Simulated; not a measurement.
# BP (F-43m): Al_B, q = 0

Wanted: the geometry of Al_B at charge 0 in BP (F-43m), and the states that it brings. We take a cell of 54 host atoms with 1 B taken out and 1 Al put in.

Main program and level: unnamed code; plane-wave PAW DFT, r2SCAN; relaxation and single points of a defect supercell.

**1. Set-up**

The cell holds 54 atoms: 26 B, 27 P and 1 Al. Cell: a = 9.623 Å, b = 9.623 Å, c = 9.623 Å, α = 60.0°, β = 60.0°, γ = 60.0°. It derives from BP (space group F-43m). Nearest the centre at fractional (0.667, 0.333, 0.667): Al47 at 0.00 Å, P22 at 1.96 Å, P40 at 1.96 Å, P24 at 1.96 Å, P28 at 1.96 Å, B41 at 3.21 Å, B35 at 3.21 Å, B29 at 3.21 Å.

The host's dielectric constants go in as inputs: 9.31 for the electrons alone, 9.42 with the ions, computed on the host (DFPT, PBEsol, on the r2SCAN cell), and a cell off the functional's own equilibrium shifts the ionic part.

The cell's shortest repeat is 9.6 Å.

**2. Relaxation, r2SCAN**

Each atom starts 0.05 Å or so off its site in a random direction: a symmetric start keeps its symmetry, and would miss off-centre moves and Jahn–Teller distortions. Forces are taken on a 2×2×2 shifted mesh.

Contents of q0.relax/input.yaml:

```yaml
crystal:
  lattice:
    - [0.0, 6.80455623, 6.80455623]
    - [6.80455623, 0.0, 6.80455623]
    - [6.80455623, 6.80455623, 0.0]
  atoms:
    - { symbol: B, position: [0.0, 0.0, 0.0] }
    - { symbol: P, position: [0.25, 0.25, 0.25] }
    - { symbol: B, position: [0.0, 0.0, 0.33333333] }
    - { symbol: P, position: [0.25, 0.25, 0.58333333] }
    - { symbol: B, position: [0.0, 0.0, 0.66666667] }
    - { symbol: P, position: [0.25, 0.25, 0.91666667] }
    - { symbol: B, position: [0.0, 0.33333333, 0.0] }
    - { symbol: P, position: [0.25, 0.58333333, 0.25] }
    - { symbol: B, position: [0.0, 0.33333333, 0.33333333] }
    - { symbol: P, position: [0.25, 0.58333333, 0.58333333] }
    - { symbol: B, position: [0.0, 0.33333333, 0.66666667] }
    - { symbol: P, position: [0.25, 0.58333333, 0.91666667] }
    - { symbol: B, position: [0.0, 0.66666667, 0.0] }
    - { symbol: P, position: [0.25, 0.91666667, 0.25] }
    - { symbol: B, position: [0.0, 0.66666667, 0.33333333] }
    - { symbol: P, position: [0.25, 0.91666667, 0.58333333] }
    - { symbol: B, position: [0.0, 0.66666667, 0.66666667] }
    - { symbol: P, position: [0.25, 0.91666667, 0.91666667] }
    - { symbol: B, position: [0.33333333, 0.0, 0.0] }
    - { symbol: P, position: [0.58333333, 0.25, 0.25] }
    - { symbol: B, position: [0.33333333, 0.0, 0.33333333] }
    - { symbol: P, position: [0.58333333, 0.25, 0.58333333] }
    - { symbol: B, position: [0.33333333, 0.0, 0.66666667] }
    - { symbol: P, position: [0.58333333, 0.25, 0.91666667] }
    - { symbol: B, position: [0.33333333, 0.33333333, 0.0] }
    - { symbol: P, position: [0.58333333, 0.58333333, 0.25] }
    - { symbol: B, position: [0.33333333, 0.33333333, 0.33333333] }
    - { symbol: P, position: [0.58333333, 0.58333333, 0.58333333] }
    - { symbol: B, position: [0.33333333, 0.33333333, 0.66666667] }
    - { symbol: P, position: [0.58333333, 0.58333333, 0.91666667] }
    - { symbol: B, position: [0.33333333, 0.66666667, 0.0] }
    - { symbol: P, position: [0.58333333, 0.91666667, 0.25] }
    - { symbol: B, position: [0.33333333, 0.66666667, 0.33333333] }
    - { symbol: P, position: [0.58333333, 0.91666667, 0.58333333] }
    - { symbol: B, position: [0.33333333, 0.66666667, 0.66666667] }
    - { symbol: P, position: [0.58333333, 0.91666667, 0.91666667] }
    - { symbol: B, position: [0.66666667, 0.0, 0.0] }
    - { symbol: P, position: [0.91666667, 0.25, 0.25] }
    - { symbol: B, position: [0.66666667, 0.0, 0.33333333] }
    - { symbol: P, position: [0.91666667, 0.25, 0.58333333] }
    - { symbol: B, position: [0.66666667, 0.0, 0.66666667] }
    - { symbol: P, position: [0.91666667, 0.25, 0.91666667] }
    - { symbol: B, position: [0.66666667, 0.33333333, 0.0] }
    - { symbol: P, position: [0.91666667, 0.58333333, 0.25] }
    - { symbol: B, position: [0.66666667, 0.33333333, 0.33333333] }
    - { symbol: P, position: [0.91666667, 0.58333333, 0.58333333] }
    - { symbol: Al, position: [0.66666667, 0.33333333, 0.66666667] }
    - { symbol: P, position: [0.91666667, 0.58333333, 0.91666667] }
    - { symbol: B, position: [0.66666667, 0.66666667, 0.0] }
    - { symbol: P, position: [0.91666667, 0.91666667, 0.25] }
    - { symbol: B, position: [0.66666667, 0.66666667, 0.33333333] }
    - { symbol: P, position: [0.91666667, 0.91666667, 0.58333333] }
    - { symbol: B, position: [0.66666667, 0.66666667, 0.66666667] }
    - { symbol: P, position: [0.91666667, 0.91666667, 0.91666667] }
  host:
    repeats: [3, 3, 3]
    atoms:
      - { symbol: B, position: [0.0, 0.0, 0.0] }
      - { symbol: P, position: [0.75, 0.75, 0.75] }
basis:
  ecutwfc: 500
  xc_grid: 2
hamiltonian:
  xc: r2scan
  pseudopotentials: { kind: paw, paw: { folder: soft_1 } }
kpoints:
  mp_grid: { grid: [2, 2, 2], shift: [0.5, 0.5, 0.5] }
scf:
  occupations: { method: fixed }
  max_iter: 100
output:
  forces: true
  charged_corrections:
    epsilon: 9.31
    static_epsilon: 9.42
    defect_position: [0.666667, 0.333333, 0.666667]
relax:
  f_tol: 0.02
  max_steps: 80
  random_displacement: { amplitude: 0.05, seed: 568 }
checkpoint:
  write: "../q0.relax.run"
  compress: false
  write_wavefunctions: true
  write_every: 100000
```

On the command line:

```bash
dft run input.yaml --threads 4 --pin off --max-ram 7536MiB --backend cpu --events-out ev --progress --plain --runs-dir out
```

Numbers of over 12 decimals in the logs are rounded to 6 here.

The log of the run:

```text
[... repeated set-up lines and file paths are left out, and long positions are rounded to six places ...]
Engine: dft, aarch64-unknown-linux-gnu
Pseudopotentials: kind: paw
Pseudopotential: B, paw, valence charge 3, recommended cutoff 500 eV (meta_gga), soft_1/B.paw
Pseudopotential: P, paw, valence charge 5, recommended cutoff 500 eV (meta_gga), soft_1/P.paw
Pseudopotential: Al, paw, valence charge 3, recommended cutoff 500 eV (meta_gga), soft_1/Al.paw
Functional definition: r2SCAN
  parameter k0 = 0.174
  parameter k1 = 0.065
  parameter a1 = 4.9479
  exchange = r2scan_x(k0 = k0, k1 = k1, a1 = a1)
  correlation = r2scan_c
Crystal: 54 atoms, lattice volume = 630.129 Å³
Basis set: ecut = 500 eV, 16049 PW (Γ), exchange–correlation on 144×144×144 points (8 copies of the dense FFT grid, shifted against one another)
Bands: 162, of which v1, the nominal top of the filled ones, is band 108 counted from 1 (107 counted from 0)
Symmetry: 1 space group operations
k-points: 4 of 8 (time reversal used)
Non-local potential: B, projectors of the file, l = 0: 2, l = 1: 2, l = 2: 1
Non-local potential: P, projectors of the file, l = 0: 2, l = 1: 2, l = 2: 1
Non-local potential: Al, projectors of the file, l = 0: 2, l = 1: 2, l = 2: 1
PAW form: soft (Blöchl's): semilocal exchange-correlation on the pseudo side does not see the compensation charge
PAW frozen core: B, regenerated for the run's functional (the file was generated under x = pbe(κ = 0.804, μ = 0.219515), c = pbe(β = 0.066725))
PAW frozen core: P, regenerated for the run's functional (the file was generated under x = pbe(κ = 0.804, μ = 0.219515), c = pbe(β = 0.066725))
PAW frozen core: Al, regenerated for the run's functional (the file was generated under x = pbe(κ = 0.804, μ = 0.219515), c = pbe(β = 0.066725))
PAW one-centre angular grid: B, 302 points (default); XC on 223 of its mesh's 2233 points in the sphere
PAW one-centre angular grid: P, 302 points (default); XC on 160 Gauss nodes
PAW one-centre angular grid: Al, 302 points (default); XC on 160 Gauss nodes
Initial density: superposition of atomic densities (chi_scale 0.1, normalization cell, long waves kept (reshape's long-wave potential 0.05 eV rms))
Initial wavefunctions: pseudopotential atomic-orbital guess
Functional: x = r2scan, c = r2scan; τ floored in thin density (d = 2e-4 eV/Å³)
SCF iter   1: F=—  HF=-25138.277337 eV  |F-HF|=—  |Δ(HF+E_count)|=         —  Δρ=8.64e-2  dr2=5.08e1  dr2_τ=5.64e0  ethr=3.10e-3  ⟨swp⟩=6.8  Hψ=2331  notcnv=0  defer=203
preconditioner: auto → Resta (q_TF=auto, 2.282 Å⁻¹)  ε∞=4.5  [insulator: Δε(μ)=2.133 eV  Ē_g=11.660 eV  n_scr=136 (ndim 8)  ℏωp=21.7 eV  f_vac=0.000  ε∞_Penn≈4.5]
SCF iter   2: F=—  HF=-25129.002568 eV  |F-HF|=—  |Δ(HF+E_count)|=    9.27e0  Δρ=4.35e-2  dr2=1.14e1  dr2_τ=2.39e-1  ethr=3.10e-3  ⟨swp⟩=3.0  Hψ=1155  notcnv=0  defer=205
SCF iter   3: F=—  HF=-25127.865018 eV  |F-HF|=—  |Δ(HF+E_count)|=    1.14e0  Δρ=8.24e-3  dr2=4.77e-1  dr2_τ=1.91e-2  ethr=3.10e-3  ⟨swp⟩=3.8  Hψ=932  notcnv=0  defer=204
SCF iter   4: F=—  HF=-25127.886587 eV  |F-HF|=—  |Δ(HF+E_count)|=   2.16e-2  Δρ=1.52e-3  dr2=1.06e-2  dr2_τ=7.35e-4  ethr=2.21e-4  ⟨swp⟩=3.2  Hψ=907  notcnv=0  defer=208
SCF iter   5: F=—  HF=-25127.891407 eV  |F-HF|=—  |Δ(HF+E_count)|=   4.82e-3  Δρ=2.88e-4  dr2=5.06e-4  dr2_τ=3.30e-5  ethr=4.91e-6  ⟨swp⟩=3.5  Hψ=955  notcnv=0  defer=208
SCF iter   6: F=—  HF=-25127.891380 eV  |F-HF|=—  |Δ(HF+E_count)|=   2.72e-5  Δρ=5.16e-5  dr2=2.09e-5  dr2_τ=1.32e-6  ethr=2.34e-7  ⟨swp⟩=2.8  Hψ=1224  notcnv=0  defer=208
SCF iter   7: F=-25127.891380 eV  HF=-25127.891381 eV  |F-HF|=3.58e-7  |Δ(HF+E_count)|=   6.91e-7  Δρ=9.28e-6  dr2=7.42e-7  dr2_τ=6.81e-8  ethr=4.63e-9  ⟨swp⟩=5.0  Hψ=2029  notcnv=0
SCF 1 converged in 7 iterations: F = -25127.891380 eV  dr2 = 7.42e-7
  greatest PAW one-centre occupation: 0.780 electrons in one spin orbital (limit 2), on the P atom at site 27 (counted from 0), in its partial waves of l = 0
relax step   1: F+E_penalty+E_count = -25127.89138029 eV  Δ(F+E_penalty+E_count) = +0.000e0 eV  max|allowed force component| = 4.561e0 eV/Å  Δτ_max = 0.0000 Å  (7 SCF iters, dr2 threshold 1.00e-5 eV, accepted)
[... the SCF cycles and remarks between the steps are left out from here to the last step ...]
relax step   2: F+E_penalty+E_count = -25131.64845875 eV  Δ(F+E_penalty+E_count) = -3.757e0 eV  max|allowed force component| = 1.206e0 eV/Å  Δτ_max = 0.1960 Å  (5 SCF iters, dr2 threshold 1.00e-4 eV, accepted)
relax step   3: F+E_penalty+E_count = -25132.12439813 eV  Δ(F+E_penalty+E_count) = -4.759e-1 eV  max|allowed force component| = 8.359e-2 eV/Å  Δτ_max = 0.0412 Å  (5 SCF iters, dr2 threshold 9.09e-5 eV, accepted)
relax step   4: F+E_penalty+E_count = -25132.12641846 eV  Δ(F+E_penalty+E_count) = -2.020e-3 eV  max|allowed force component| = 1.548e-2 eV/Å  Δτ_max = 0.0055 Å  (4 SCF iters, dr2 threshold 4.37e-7 eV, accepted)
iter 1 solved again at ethr=8.46e-11 eV; its pass at ethr=3.10e-3 eV (dr2=1.83e-7 eV) is discarded
SCF iter   1: F=—  HF=-25132.126418 eV  |F-HF|=—  |Δ(HF+E_count)|=         —  Δρ=6.23e-6  dr2=1.83e-7  dr2_τ=1.01e-8  ethr=8.46e-11  ⟨swp⟩=1.0  Hψ=1528  notcnv=0  defer=198
SCF iter   2: F=-25132.126418 eV  HF=-25132.126418 eV  |F-HF|=3.61e-8  |Δ(HF+E_count)|=   5.25e-8  Δρ=3.77e-6  dr2=5.93e-8  dr2_τ=8.30e-10  ethr=4.63e-11  ⟨swp⟩=3.0  Hψ=1859  notcnv=0
SCF 5 converged in 2 iterations: F = -25132.126418 eV  dr2 = 5.93e-8
relax step   5: F+E_penalty+E_count = -25132.12641849 eV  Δ(F+E_penalty+E_count) = -2.993e-8 eV  max|allowed force component| = 1.549e-2 eV/Å  Δτ_max = 0.0000 Å  (2 SCF iters, accepted)
NSCF: frozen V_eff on 4 k-points
the band table was solved once a step of the walk had ended and its energy, with any forces and stress, was formed, with the checks that follow a solve (3954 applications of the Hamiltonian). They found nothing against the state; [...]
iter 1 solved again at ethr=2.74e-11 eV; its pass at ethr=3.10e-3 eV (dr2=5.93e-8 eV) is discarded
SCF iter   1: F=—  HF=-25132.126418 eV  |F-HF|=—  |Δ(HF+E_count)|=         —  Δρ=3.77e-6  dr2=5.92e-8  dr2_τ=8.31e-10  ethr=2.74e-11  ⟨swp⟩=1.0  Hψ=1812  notcnv=0
SCF iter   2: F=-25132.126418 eV  HF=-25132.126418 eV  |F-HF|=1.60e-8  |Δ(HF+E_count)|=   2.55e-8  Δρ=2.34e-6  dr2=2.27e-8  dr2_τ=2.89e-10  ethr=2.74e-11  ⟨swp⟩=3.0  Hψ=1417  notcnv=0
SCF 6 converged in 2 iterations: F = -25132.126418 eV  dr2 = 2.27e-8
NSCF: frozen V_eff on 4 k-points
the band table was solved once a step of the walk had ended and its energy, with any forces and stress, was formed, with the checks that follow a solve (2457 applications of the Hamiltonian). They found nothing against the state; [...]
SCF converged after 2 iterations
Free energy (F): -25132.126418 eV
Harris-Foulkes:  -25132.126418 eV  (|F-HF|=1.60e-8)
Internal energy: -25132.126418 eV  (E = F + TS)
E sigma→0 (E₀):  -25132.126418 eV
Fermi energy:    9.252410 eV
--- Per-component energies (eV) ---
  E_band       = 539.022794
  E_kinetic    = 3258.726715
  E_local      = -1648.657816  (includes V_loc(G=0)·N_el)
  E_nonlocal   = 1056.720829
  E_hartree    = 481.665998
  E_xc         = -2753.285327
  E_vxc        = -2945.359224  (∫ρ·V_xc dr)
  E_paw        = -17829.519240  (= ΣΔE_a)
  E_vpaw       = -278.842399  (= ΣTr[D̂ρ^β])
  E_aug_tail   = 0.000009  (compensation charges beyond the density's cutoff)
  E_vtau       = 133.102689  (kinetic-family band-sum trace: ∫τ·v_τ [+ j·A + Jᵃ·Aᵃ] dr)
  E_ewald      = -7694.785238
  E_core_change = -2.992347  (= ΣΔE_core)
  E_smearing   = -0.000000  (= −TS)
  E_closure    = 0.000000  (closes the sum)
  Σ components = -25132.126418   (vs F -25132.126418, Δ=0.00e0)
--- Forces (eV/Å), atoms counted from 1 ---
  atom   1  B     -0.00101967     0.00114697    -0.00042572
  atom   2  P     -0.00327409    -0.00350836     0.00206296
  [... 19 atoms left out ...]
  atom  22  P     -0.00911062    -0.01545633    -0.01083664
  [... 1 atom left out ...]
  atom  24  P     -0.00211745    -0.00499932    -0.00080572
  atom  25  B      0.00520466    -0.00126771    -0.00560864
  [... 2 atoms left out ...]
  atom  28  P     -0.00573508    -0.00070913     0.00041484
  atom  29  B      0.00073152     0.00512333    -0.00098358
  [... 5 atoms left out ...]
  atom  35  B      0.00175177     0.00246798    -0.00421348
  [... 4 atoms left out ...]
  atom  40  P     -0.00413337    -0.00762213    -0.00076427
  atom  41  B     -0.00175514    -0.00394692     0.00095164
  [... 3 atoms left out ...]
  atom  45  B      0.00327287     0.00351732    -0.00356338
  [... 1 atom left out ...]
  atom  47  Al     0.01291770     0.01446284     0.01449197
  [... 7 atoms left out ...]
  max |Σ_I F_I| component: 3.11e-3 eV/Å
--- Band table (eV) ---
  k-point 0: bands = ["-6.8619", "-5.8391", "-5.2180", "-5.2176", [... 154 left out ...] "15.3700", "15.8042", "15.8047", "15.8458"]
  k-point 1: bands = ["-6.5196", "-6.1723", "-5.8222", "-5.5327", [... 154 left out ...] "15.6097", "15.8221", "15.8369", "15.8926"]
  [... further k-points left out ...]
--- Relaxed structure (5 steps of the walk, 5 accepted, 0 SCFs on fresh bases) ---
  F+E_penalty+E_count = -25132.12641849 eV   max|allowed force component| = 1.549e-2 eV/Å
  atoms:
    - { symbol: B, position: [-0.000704, -0.000130, 0.000663] }
    - { symbol: P, position: [0.248279, 0.250802, 0.249674] }
    [... 19 atoms left out ...]
    - { symbol: P, position: [0.573155, 0.240663, 0.574503] }
    [... 1 atom left out ...]
    - { symbol: P, position: [0.573181, 0.240696, 0.945025] }
    - { symbol: B, position: [0.328515, 0.333282, 0.004641] }
    [... 2 atoms left out ...]
    - { symbol: P, position: [0.573103, 0.611205, 0.574578] }
    - { symbol: B, position: [0.328533, 0.333253, 0.667036] }
    [... 5 atoms left out ...]
    - { symbol: B, position: [0.328429, 0.670879, 0.667100] }
    [... 4 atoms left out ...]
    - { symbol: P, position: [0.943648, 0.240707, 0.574565] }
    - { symbol: B, position: [0.665668, -0.003931, 0.667083] }
    [... 3 atoms left out ...]
    - { symbol: B, position: [0.665683, 0.333237, 0.329878] }
    [... 1 atom left out ...]
    - { symbol: Al, position: [0.665738, 0.333305, 0.667127] }
    [... 7 atoms left out ...]
```

Wall time 1.7 min (4 threads of Arm Neoverse V2, shared host); peak memory 3 GiB.

Relaxation path:

| step | energy less that of the first step (eV) | largest force component (eV/Å) |
| --- | --- | --- |
| 1 | 0.0000 | 4.5606 |
| 2 | -3.7571 | 1.2059 |
| 3 | -4.2330 | 0.0836 |
| 4 | -4.2350 | 0.0155 |
| 5 | -4.2350 | 0.0155 |

The atoms that moved most (Å, from the sites as typed, ahead of the random displacement, the mean shift of all atoms taken out):

| atom | dx | dy | dz | length |
| --- | --- | --- | --- | --- |
| P22 | -0.127 | -0.127 | -0.127 | 0.220 |
| P40 | -0.126 | 0.127 | 0.126 | 0.219 |
| P28 | 0.127 | -0.126 | 0.126 | 0.219 |
| P24 | 0.126 | 0.127 | -0.126 | 0.219 |
| B35 | 0.028 | -0.028 | 0.001 | 0.040 |
| B11 | -0.001 | 0.028 | 0.028 | 0.040 |
| B9 | -0.027 | 0.001 | 0.028 | 0.039 |
| B5 | -0.028 | 0.028 | 0.001 | 0.039 |

The largest force component ends at 0.0155 eV/Å, within the tolerance of 0.02 eV/Å. The energy fell by 4.24 eV, counted from the randomly displaced start.

Neighbours of Al47 at the end:

| atom | distance (Å) |
| --- | --- |
| P22 | 2.183 |
| P24 | 2.184 |
| P28 | 2.184 |
| P40 | 2.184 |
| B29 | 3.246 |
| B41 | 3.246 |
| B45 | 3.246 |
| B25 | 3.247 |
| B51 | 3.247 |
| B37 | 3.247 |
| B5 | 3.247 |
| B9 | 3.247 |
| B35 | 3.247 |
| B43 | 3.248 |
| B53 | 3.248 |
| B11 | 3.248 |

(Part 1 of 2 ends here.)

[Logs are printed without paths, hosts, clocks, repeated set-up lines and the standing remarks that a program may print on its own settings, such as how far it seeks lower states.]

[Hosts, paths, dates, database ids (printed as entryN), source tags and the programs' standing remarks are cut or masked in the printed files.]

[A defect's name tells the site on which it was built; relaxed atoms can leave that site.]

[For some hosts the program warned that the k-mesh of the response run may be too coarse for force constants and the static dielectric constant; such warnings are not shown here.]
